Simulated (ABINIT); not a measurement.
An input for ABINIT 10.8.3 (SiO2 (R32)):

```
acell 3*1.0 Angstrom
rprim 
  3.975572096316 2.295297619991 2.616542581400
  -3.975572096316 2.295297619991 2.616542581400
  -0.000000000000 -4.590595239982 2.616542581400
ntypat 2
znucl 14 8
natom 9
typat 1 1 1 2 2 2 2 2 2
xred 
  0.715670920000 0.284329080000 0.500000000000
  0.500000000000 0.715670920000 0.284329080000
  0.284329080000 0.500000000000 0.715670920000
  0.309488230000 0.690511770000 0.500000000000
  0.500000000000 0.309488230000 0.690511770000
  0.690511770000 0.500000000000 0.309488230000
  0.000000000000 0.333518335000 0.666481665000
  0.666481665000 0.000000000000 0.333518335000
  0.333518335000 0.666481665000 0.000000000000
pp_dirpath "pseudos"
pseudos "Si.upf, O.upf"
ecut 36
ngkpt 2 2 2
nshiftk 1
shiftk 0 0 0
kptopt 1
chksymbreak 0
istwfk *1
occopt 1
irdwfk 1
optdriver 3
nband 329
ecuteps 4.8
inclvkb 2
awtr 1
symchi 1
gwcalctyp 2
nfreqre 16
freqremax 40 eV
nfreqim 8
spmeth 1
nomegasf 120
indata_prefix "in"
outdata_prefix "out"
tmpdata_prefix "tmp"
```

```sh
OMP_NUM_THREADS=1 mpirun -n 4 abinit run.abi > log
```

Q: How long will it take on 4 MPI ranks of Arm Neoverse V1, shared host, and how much memory?

It took 2.9 min; on shared hardware allow 86 s to 5.7 min. Peak host memory was 3.0 GiB.

[Paths, hosts, dates, memory and timing lines, banners, echoed tables and standing remarks are left out of the program output.]

[Logs are printed without paths, hosts, clocks, repeated set-up lines and the standing remarks that a program may print on its own settings, such as how far it seeks lower states.]

[Runs of the session that timed out or met a known fault of the program may be left out.]

[Hosts, paths, dates, database ids (printed as entryN), source tags and the programs' standing remarks are cut or masked in the printed files.]

[G0W0 gaps are taken among the corrected bands and points alone; a level outside them can change the order at an edge.]

[Where the unnamed code stands beside ABINIT at settings called matched, ABINIT's density can come from a denser mesh and the files from another edition; pairs whose starting gaps differed by over 0.03 eV were left out, so agreement reads better than it is.]
